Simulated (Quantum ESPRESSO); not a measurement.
**MgCo3C: energy against a fixed spin moment**

Wanted: E(M) for MgCo3C from a parallel start.

Program: Quantum ESPRESSO 7.5. Level of theory: LDA; plane waves with GBRV 1.5 LDA potentials, no spin-orbit coupling. Results are calculated unless marked as measured.

### Step 1. The starting structure

It takes space group Pm-3m (No. 221, cubic). Conventional cell: a = 3.762 Å, b = 3.762 Å, c = 3.762 Å, α = 90.00°, β = 90.00°, γ = 90.00°. Nearest to Mg lie 12 Co at 2.66 Å. Co has 2 C at 1.88 Å and 4 Mg at 2.66 Å and 8 Co at 2.66 Å nearest. Nearest to C lie 6 Co at 1.88 Å. Farther neighbours are not listed.

Coordinates:

```cif
data_structure
_symmetry_space_group_name_H-M 'P 1'
_symmetry_Int_Tables_number 1
_cell_length_a 3.7624
_cell_length_b 3.7624
_cell_length_c 3.7624
_cell_angle_alpha 90.000
_cell_angle_beta 90.000
_cell_angle_gamma 90.000
_cell_volume 53.26
loop_
_atom_site_label
_atom_site_type_symbol
_atom_site_fract_x
_atom_site_fract_y
_atom_site_fract_z
_atom_site_occupancy
Mg1 Mg 0.00000 0.00000 0.00000 1
Co2 Co 0.00000 0.50000 0.50000 1
Co3 Co 0.50000 0.00000 0.50000 1
Co4 Co 0.50000 0.50000 0.00000 1
C5 C 0.50000 0.50000 0.50000 1
```

The cell comes from Materials Project 2023-11-01, a database of computed structures, and need not be the stable phase.

### Step 2. No moment imposed

The input, pw.in:

```
&CONTROL
  calculation = 'scf'
  prefix = 'pwscf'
  outdir = './tmp'
  pseudo_dir = './pseudo'
  disk_io = 'nowf'
  tprnfor = .true.
  tstress = .true.
/
&SYSTEM
  ibrav = 0
  celldm(1) = 8
  nat = 5
  ntyp = 3
  ecutwfc = 40
  ecutrho = 280
  nbnd = 46
  occupations = 'smearing'
  smearing = 'fd'
  degauss = 0.00734986
  nspin = 2
  starting_magnetization(1) = 0
  starting_magnetization(2) = 0.1176
  starting_magnetization(3) = 0
/
&ELECTRONS
  conv_thr = 1d-08
  electron_maxstep = 150
  mixing_beta = 0.3
/
ATOMIC_SPECIES
Mg     24.3050 mg_lda_v1.4.uspp.F.UPF
Co     58.9332 co_lda_v1.2.uspp.F.UPF
C      12.0110 c_lda_v1.2.uspp.F.UPF
CELL_PARAMETERS alat
   0.8887359027564    0.0000000000000    0.0000000000000
   0.0000000000000    0.8887359027564    0.0000000000000
   0.0000000000000    0.0000000000000    0.8887359027564
ATOMIC_POSITIONS crystal
Mg      0.0000000000    0.0000000000    0.0000000000
Co      0.0000000000    0.5000000000    0.5000000000
Co      0.5000000000    0.0000000000    0.5000000000
Co      0.5000000000    0.5000000000    0.0000000000
C       0.5000000000    0.5000000000    0.5000000000
K_POINTS automatic
8 8 8 0 0 0
```

Launch:

```bash
OMP_NUM_THREADS=1 mpirun -n 2 pw.x -nk 2 -in pw.in > pw.out
```

The program printed:

```text
Program PWSCF v.7.5 starts

     Message from routine setup:
     using ibrav=0 with symmetry is DISCOURAGED, use correct ibrav instead

     K-points division:     npool     =       2
     Subspace diagonalization in iterative solution of the eigenvalue problem:

     G-vector sticks info
     --------------------
     sticks:   dense  smooth     PW     G-vecs:    dense   smooth      PW
     Sum        1117     641    197                28425    12197    2109

     Using Slab Decomposition

     bravais-lattice index     =            0
     lattice parameter (alat)  =       8.0000  a.u.
     unit-cell volume          =     359.4083 (a.u.)^3
     number of atoms/cell      =            5
     number of atomic types    =            3
     number of electrons       =        65.00
     number of Kohn-Sham states=           46
     kinetic-energy cutoff     =      40.0000  Ry
     charge density cutoff     =     280.0000  Ry
     scf convergence threshold =      1.0E-08
     mixing beta               =       0.3000
     number of iterations used =            8  plain     mixing
     Exchange-correlation= SLA  PZ   NOGX NOGC
                           (   1   1   0   0   0   0   0)

     celldm(1)=   8.000000  celldm(2)=   0.000000  celldm(3)=   0.000000
     celldm(4)=   0.000000  celldm(5)=   0.000000  celldm(6)=   0.000000

     crystal axes: (cart. coord. in units of alat)
               a(1) = (   0.888736   0.000000   0.000000 )
               a(2) = (   0.000000   0.888736   0.000000 )
               a(3) = (   0.000000   0.000000   0.888736 )

     reciprocal axes: (cart. coord. in units 2 pi/alat)
               b(1) = (  1.125194  0.000000  0.000000 )
               b(2) = (  0.000000  1.125194  0.000000 )
               b(3) = (  0.000000  0.000000  1.125194 )

     PseudoPot. # 1 for Mg read from file:
     mg_lda_v1.4.uspp.F.UPF
     Pseudo is Ultrasoft, Zval = 10.0
     Generated by new atomic code, or converted to UPF format
     Using radial grid of  821 points,  7 beta functions with:
                l(1) =   0
                l(2) =   0
                l(3) =   0
                l(4) =   1
                l(5) =   1
                l(6) =   2
                l(7) =   2
     Q(r) pseudized with  8 coefficients,  rinner =    1.200   1.200   1.200
                                                       1.200   1.200

     PseudoPot. # 2 for Co read from file:
     co_lda_v1.2.uspp.F.UPF
     Pseudo is Ultrasoft + core correction, Zval = 17.0
     Generated by new atomic code, or converted to UPF format
     Using radial grid of  863 points,  6 beta functions with:
                l(1) =   0
                l(2) =   0
                l(3) =   1
                l(4) =   1
                l(5) =   2
                l(6) =   2
     Q(r) pseudized with  8 coefficients,  rinner =    1.200   1.200   1.200
                                                       1.200   1.200

     PseudoPot. # 3 for C  read from file:
     c_lda_v1.2.uspp.F.UPF
     Pseudo is Ultrasoft + core correction, Zval =  4.0
     Generated by new atomic code, or converted to UPF format
     Using radial grid of  721 points,  4 beta functions with:
                l(1) =   0
                l(2) =   0
                l(3) =   1
                l(4) =   1
     Q(r) pseudized with  8 coefficients,  rinner =    1.100   1.100   1.100

     atomic species   valence    mass     pseudopotential
     Mg               10.00    24.30500     Mg( 1.00)
     Co               17.00    58.93320     Co( 1.00)
     C                 4.00    12.01100     C ( 1.00)

     Starting magnetic structure
     atomic species   magnetization
     Mg              0.000
     Co              0.118
     C               0.000

     48 Sym. Ops., with inversion, found

   Cartesian axes

     site n.     atom                  positions (alat units)
         1        Mg     tau(   1) = (   0.0000000   0.0000000   0.0000000  )
         2        Co     tau(   2) = (   0.0000000   0.4443680   0.4443680  )
         3        Co     tau(   3) = (   0.4443680   0.0000000   0.4443680  )
         4        Co     tau(   4) = (   0.4443680   0.4443680   0.0000000  )
         5        C      tau(   5) = (   0.4443680   0.4443680   0.4443680  )

     number of k points=    35  Fermi-Dirac smearing, width (Ry)=  0.0073
                       cart. coord. in units 2pi/alat
        k(    1) = (   0.0000000   0.0000000   0.0000000), wk =   0.0019531
        k(    2) = (   0.0000000   0.0000000   0.1406492), wk =   0.0117188
        k(    3) = (   0.0000000   0.0000000   0.2812984), wk =   0.0117188
        k(    4) = (   0.0000000   0.0000000   0.4219476), wk =   0.0117188
        k(    5) = (   0.0000000   0.0000000  -0.5625968), wk =   0.0058594
        [... 30 further k-points ...]

     Dense  grid:    28425 G-vectors     FFT dimensions: (  40,  40,  40)

     Smooth grid:    12197 G-vectors     FFT dimensions: (  30,  30,  30)

     Check: negative core charge=   -0.000040
     Generating pointlists ...
     new r_m :   0.2592 (alat units)  2.0738 (a.u.) for type    1
     new r_m :   0.1833 (alat units)  1.4664 (a.u.) for type    2
     new r_m :   0.1833 (alat units)  1.4664 (a.u.) for type    3

     Initial potential from superposition of free atoms

     starting charge      61.6997, renormalised to      65.0000
     Starting wfcs are   48 randomized atomic wfcs

     Self-consistent Calculation

     iteration #  1     ecut=    40.00 Ry     beta= 0.30
     Davidson diagonalization with overlap
     ethr =  1.00E-02,  avg # of iterations =  5.0

     total energy              =   -1022.06985436 Ry
     estimated scf accuracy    <      32.28839014 Ry

     total magnetization       =     2.62 Bohr mag/cell
     absolute magnetization    =     2.85 Bohr mag/cell

     iteration #  2     ecut=    40.00 Ry     beta= 0.30
     Davidson diagonalization with overlap
     ethr =  1.00E-02,  avg # of iterations =  3.2

     total energy              =   -1029.35759094 Ry
     estimated scf accuracy    <      18.73650154 Ry

     total magnetization       =     0.38 Bohr mag/cell
     absolute magnetization    =     0.65 Bohr mag/cell

     iteration #  3     ecut=    40.00 Ry     beta= 0.30
     Davidson diagonalization with overlap
     ethr =  1.00E-02,  avg # of iterations =  2.0

     total energy              =   -1031.65666353 Ry
     estimated scf accuracy    <       0.25338606 Ry

     total magnetization       =     2.88 Bohr mag/cell
     absolute magnetization    =     3.26 Bohr mag/cell

     [... further iterations left out ...]

     iteration # 14     ecut=    40.00 Ry     beta= 0.30
     Davidson diagonalization with overlap
     ethr =  5.85E-09,  avg # of iterations =  2.5

     total energy              =   -1031.66501595 Ry
     estimated scf accuracy    <       0.00000084 Ry

     total magnetization       =     0.52 Bohr mag/cell
     absolute magnetization    =     0.65 Bohr mag/cell

     iteration # 15     ecut=    40.00 Ry     beta= 0.30
     Davidson diagonalization with overlap
     ethr =  1.29E-09,  avg # of iterations =  1.8

     total energy              =   -1031.66501150 Ry
     estimated scf accuracy    <       0.00000020 Ry

     total magnetization       =     0.52 Bohr mag/cell
     absolute magnetization    =     0.65 Bohr mag/cell

     iteration # 16     ecut=    40.00 Ry     beta= 0.30
     Davidson diagonalization with overlap
     ethr =  3.06E-10,  avg # of iterations =  3.0

     total energy              =   -1031.66501676 Ry
     estimated scf accuracy    <       0.00000001 Ry

     total magnetization       =     0.50 Bohr mag/cell
     absolute magnetization    =     0.62 Bohr mag/cell

     iteration # 17     ecut=    40.00 Ry     beta= 0.30
     Davidson diagonalization with overlap
     ethr =  1.60E-11,  avg # of iterations =  2.8

     Magnetic moment per site  (integrated on atomic sphere of radius R)
     atom   1 (R=0.259)  charge=  8.7752  magn= -0.0097
     atom   2 (R=0.183)  charge= 14.1179  magn=  0.1752
     atom   3 (R=0.183)  charge= 14.1179  magn=  0.1752
     atom   4 (R=0.183)  charge= 14.1179  magn=  0.1752
     atom   5 (R=0.183)  charge=  2.8733  magn= -0.0173

     End of self-consistent calculation

     [... lines left out ...]
     the Fermi energy is    14.5340 ev

!    total energy              =   -1031.66501685 Ry
     estimated scf accuracy    <          4.5E-09 Ry
     smearing contrib. (-TS)   =      -0.01141984 Ry
     internal energy E=F+TS    =   -1031.65359701 Ry

     The total energy is F=E-TS. E is the sum of the following terms:
     one-electron contribution =    -626.08901243 Ry
     hartree contribution      =     343.80058008 Ry
     xc contribution           =    -116.91870837 Ry
     ewald contribution        =    -632.44645629 Ry

     total magnetization       =     0.50 Bohr mag/cell
     absolute magnetization    =     0.62 Bohr mag/cell

     convergence has been achieved in  17 iterations

     Forces acting on atoms (cartesian axes, Ry/au):

     atom    1 type  1   force =     0.00000000    0.00000000    0.00000000
     atom    2 type  2   force =     0.00000000    0.00000000    0.00000000
     atom    3 type  2   force =     0.00000000    0.00000000    0.00000000
     atom    4 type  2   force =     0.00000000    0.00000000    0.00000000
     atom    5 type  3   force =     0.00000000    0.00000000    0.00000000

     Total force =     0.000000     Total SCF correction =     0.000000

     Computing stress (Cartesian axis) and pressure

          total   stress  (Ry/bohr**3)                   (kbar)     P=     -122.78
  -0.00083463   0.00000000   0.00000000         -122.78        0.00        0.00
   0.00000000  -0.00083463   0.00000000            0.00     -122.78        0.00
   0.00000000   0.00000000  -0.00083463            0.00        0.00     -122.78

=------------------------------------------------------------------------------=
   JOB DONE.
=------------------------------------------------------------------------------=
```

Elapsed: 42 s, on 2 MPI ranks of Intel Xeon 6975P-C (Granite Rapids), shared host; peak memory 0.33 GiB; 83 s of CPU time.

Spin moment in the atom's sphere by atom:

```csv
atom,spin moment in the atom's sphere (μB)
Mg1,-0.010
Co2,0.175
Co3,0.175
Co4,0.175
C5,-0.017
```

Numbers from this step:

- smearing term TS: 0.1554 eV
- pressure: -12.28 GPa
- magnetization: 0.495 μB
- absolute magnetization: 0.617 μB
- final state: ferromagnetic

### Step 3. Moment fixed at 0 μB

The two spin channels are filled to separate Fermi energies, so that the total moment meets the target. Half of the up one less the down one is the slope dE/dM.

Changes to pw.in since step 2:

```diff
@@ -16,3 +16,3 @@
   ecutrho = 280
-  nbnd = 46
+  nbnd = 44
   occupations = 'smearing'
@@ -22,4 +22,5 @@
   starting_magnetization(1) = 0
-  starting_magnetization(2) = 0.1176
+  starting_magnetization(2) = 0.0059
   starting_magnetization(3) = 0
+  tot_magnetization = 0
 /
```

The program printed:

```text
     [... lines left out ...]
Program PWSCF v.7.5 starts
     [... lines left out ...]
     number of atoms/cell      =            5
     [... lines left out ...]
     number of electrons       =        65.00 (up:  32.50, down:  32.50)
     number of Kohn-Sham states=           44
     kinetic-energy cutoff     =      40.0000  Ry
     charge density cutoff     =     280.0000  Ry
     scf convergence threshold =      1.0E-08
     [... lines left out ...]
     48 Sym. Ops., with inversion, found
     [... lines left out ...]
     number of k points=    35  Fermi-Dirac smearing, width (Ry)=  0.0073
     [... lines left out ...]
     iteration # 13     ecut=    40.00 Ry     beta= 0.30
     [... lines left out ...]
     Magnetic moment per site  (integrated on atomic sphere of radius R)
     atom   1 (R=0.259)  charge=  8.7751  magn= -0.0000
     atom   2 (R=0.183)  charge= 14.1179  magn=  0.0000
     atom   3 (R=0.183)  charge= 14.1179  magn=  0.0000
     atom   4 (R=0.183)  charge= 14.1179  magn=  0.0000
     atom   5 (R=0.183)  charge=  2.8732  magn= -0.0000
     [... lines left out ...]
     the spin up/dw Fermi energies are    14.5237   14.5238 ev
!    total energy              =   -1031.66498144 Ry
     estimated scf accuracy    <          3.7E-09 Ry
     smearing contrib. (-TS)   =      -0.01195525 Ry
     [... lines left out ...]
     total magnetization       =     0.00 Bohr mag/cell
     absolute magnetization    =     0.00 Bohr mag/cell
     convergence has been achieved in  13 iterations
     [... lines left out ...]
     Total force =     0.000000     Total SCF correction =     0.000000
     [... lines left out ...]
          total   stress  (Ry/bohr**3)                   (kbar)     P=     -123.25
     [... lines left out ...]
```

Elapsed: 30 s, on 2 MPI ranks; peak memory 0.3 GiB.

Numbers from this step:

```
magnetization                                 : 0 μB
absolute magnetization                        : 0 μB
half the difference of the two Fermi energies : 0 meV
largest moment                                : 0 μB
```

### Step 4. Moment fixed at 0.383 μB

Changes to pw.in since step 3:

```diff
@@ -22,5 +22,5 @@
   starting_magnetization(1) = 0
-  starting_magnetization(2) = 0.0059
+  starting_magnetization(2) = 0.0075
   starting_magnetization(3) = 0
-  tot_magnetization = 0
+  tot_magnetization = 0.383
 /
```

The program printed:

```text
     [... lines left out ...]
Program PWSCF v.7.5 starts
     [... lines left out ...]
     number of atoms/cell      =            5
     [... lines left out ...]
     number of electrons       =        65.00 (up:  32.69, down:  32.31)
     number of Kohn-Sham states=           44
     kinetic-energy cutoff     =      40.0000  Ry
     charge density cutoff     =     280.0000  Ry
     scf convergence threshold =      1.0E-08
     [... lines left out ...]
     48 Sym. Ops., with inversion, found
     [... lines left out ...]
     number of k points=    35  Fermi-Dirac smearing, width (Ry)=  0.0073
     [... lines left out ...]
     iteration # 13     ecut=    40.00 Ry     beta= 0.30
     [... lines left out ...]
     Magnetic moment per site  (integrated on atomic sphere of radius R)
     atom   1 (R=0.259)  charge=  8.7752  magn= -0.0075
     atom   2 (R=0.183)  charge= 14.1179  magn=  0.1356
     atom   3 (R=0.183)  charge= 14.1179  magn=  0.1356
     atom   4 (R=0.183)  charge= 14.1179  magn=  0.1356
     atom   5 (R=0.183)  charge=  2.8733  magn= -0.0134
     [... lines left out ...]
     the spin up/dw Fermi energies are    14.5284   14.5308 ev
!    total energy              =   -1031.66501126 Ry
     estimated scf accuracy    <          4.5E-09 Ry
     smearing contrib. (-TS)   =      -0.01163295 Ry
     [... lines left out ...]
     total magnetization       =     0.38 Bohr mag/cell
     absolute magnetization    =     0.48 Bohr mag/cell
     convergence has been achieved in  13 iterations
     [... lines left out ...]
     Total force =     0.000000     Total SCF correction =     0.000000
     [... lines left out ...]
          total   stress  (Ry/bohr**3)                   (kbar)     P=     -122.50
     [... lines left out ...]
```

Elapsed: 32 s, on 2 MPI ranks; peak memory 0.25 GiB.

Spin moment in the atom's sphere by atom:

```csv
atom,spin moment in the atom's sphere (μB)
Mg1,-0.007
Co2,0.136
Co3,0.136
Co4,0.136
C5,-0.013
```

Numbers from this step:

```yaml
magnetization: 0.383 μB
absolute_magnetization: 0.478 μB
half_the_difference_of_the_two_fermi_energies: -1.2 meV
```

### Step 5. Moment fixed at 0.765 μB

Changes to pw.in since step 4:

```diff
@@ -22,5 +22,5 @@
   starting_magnetization(1) = 0
-  starting_magnetization(2) = 0.0075
+  starting_magnetization(2) = 0.015
   starting_magnetization(3) = 0
-  tot_magnetization = 0.383
+  tot_magnetization = 0.765
 /
```

The program printed:

```text
     [... lines left out ...]
Program PWSCF v.7.5 starts
     [... lines left out ...]
     number of atoms/cell      =            5
     [... lines left out ...]
     number of electrons       =        65.00 (up:  32.88, down:  32.12)
     number of Kohn-Sham states=           44
     kinetic-energy cutoff     =      40.0000  Ry
     charge density cutoff     =     280.0000  Ry
     scf convergence threshold =      1.0E-08
     [... lines left out ...]
     48 Sym. Ops., with inversion, found
     [... lines left out ...]
     number of k points=    35  Fermi-Dirac smearing, width (Ry)=  0.0073
     [... lines left out ...]
     iteration # 13     ecut=    40.00 Ry     beta= 0.30
     [... lines left out ...]
     Magnetic moment per site  (integrated on atomic sphere of radius R)
     atom   1 (R=0.259)  charge=  8.7755  magn= -0.0147
     atom   2 (R=0.183)  charge= 14.1179  magn=  0.2699
     atom   3 (R=0.183)  charge= 14.1179  magn=  0.2699
     atom   4 (R=0.183)  charge= 14.1179  magn=  0.2699
     atom   5 (R=0.183)  charge=  2.8734  magn= -0.0262
     [... lines left out ...]
     the spin up/dw Fermi energies are    14.5635   14.5419 ev
!    total energy              =   -1031.66493161 Ry
     estimated scf accuracy    <          2.6E-09 Ry
     smearing contrib. (-TS)   =      -0.01073289 Ry
     [... lines left out ...]
     total magnetization       =     0.77 Bohr mag/cell
     absolute magnetization    =     0.95 Bohr mag/cell
     convergence has been achieved in  13 iterations
     [... lines left out ...]
     Total force =     0.000000     Total SCF correction =     0.000000
     [... lines left out ...]
          total   stress  (Ry/bohr**3)                   (kbar)     P=     -121.70
     [... lines left out ...]
```

Run time: 36 s. Hardware: 2 MPI ranks; peak memory 0.25 GiB.

Numbers from this step:

```
magnetization                                 : 0.765 μB
absolute magnetization                        : 0.949 μB
half the difference of the two Fermi energies : 10.8 meV
largest moment                                : 0.2699 μB
```

### Step 6. All moments

The runs not shown differ in the target, the start and the number of states alone. The point at 0.50 μB is the free run, entered with slope zero.

The energy over the lowest by total spin moment:

```csv
total spin moment (μB a cell),energy over the lowest (meV a cell)
0.000,0.482
0.383,0.0761
0.495,0
0.765,1.16
1.148,13.7
1.530,49.8
1.913,102
2.295,161
```

The dE/dM by total spin moment:

```csv
total spin moment (μB a cell),dE/dM (meV/μB)
0.000,-0.0221
0.383,-1.20
0.495,0
0.765,10.8
1.148,62.9
1.530,120
1.913,148
2.295,163
```

Table of largest site moment by total spin moment:

```csv
total spin moment (μB a cell),largest site moment (μB)
0.000,1.9e-5
0.383,0.136
0.495,0.175
0.765,0.270
1.148,0.400
1.530,0.523
1.913,0.644
2.295,0.762
```

### Step 7. Outcome

```yaml
moment_of_the_free_run: 0.50 μB a cell
energy_at_zero_total_moment: 0.482 meV a cell over the lowest
delta_e_delta_m2_from_the_lowest_point_to_0p77_and_to_0p00_mu_b: 16 and 2.0 meV/μB²
```

**Reading.** At zero total moment the site moments vanish, so the 0.48 meV a cell is the energy of forming them. The points show one minimum alone. All runs start parallel; opposed orders may lie lower. Energies are free energies at an electronic temperature of 1160 K, which lowers moments and differences where the moments are itinerant.

[Logs and program files are shortened in this print: banners, set-up blocks, solver, clock and traceback lines can be left out without a mark of their own.]

[Logs are printed without paths, hosts, clocks, repeated set-up lines and the standing remarks that a program may print on its own settings, such as how far it seeks lower states.]

[Hosts, paths, dates, database ids (printed as entryN), source tags and the programs' standing remarks are cut or masked in the printed files.]

[Where a cell is said to come from a database of computed structures, the database is the Materials Project.]
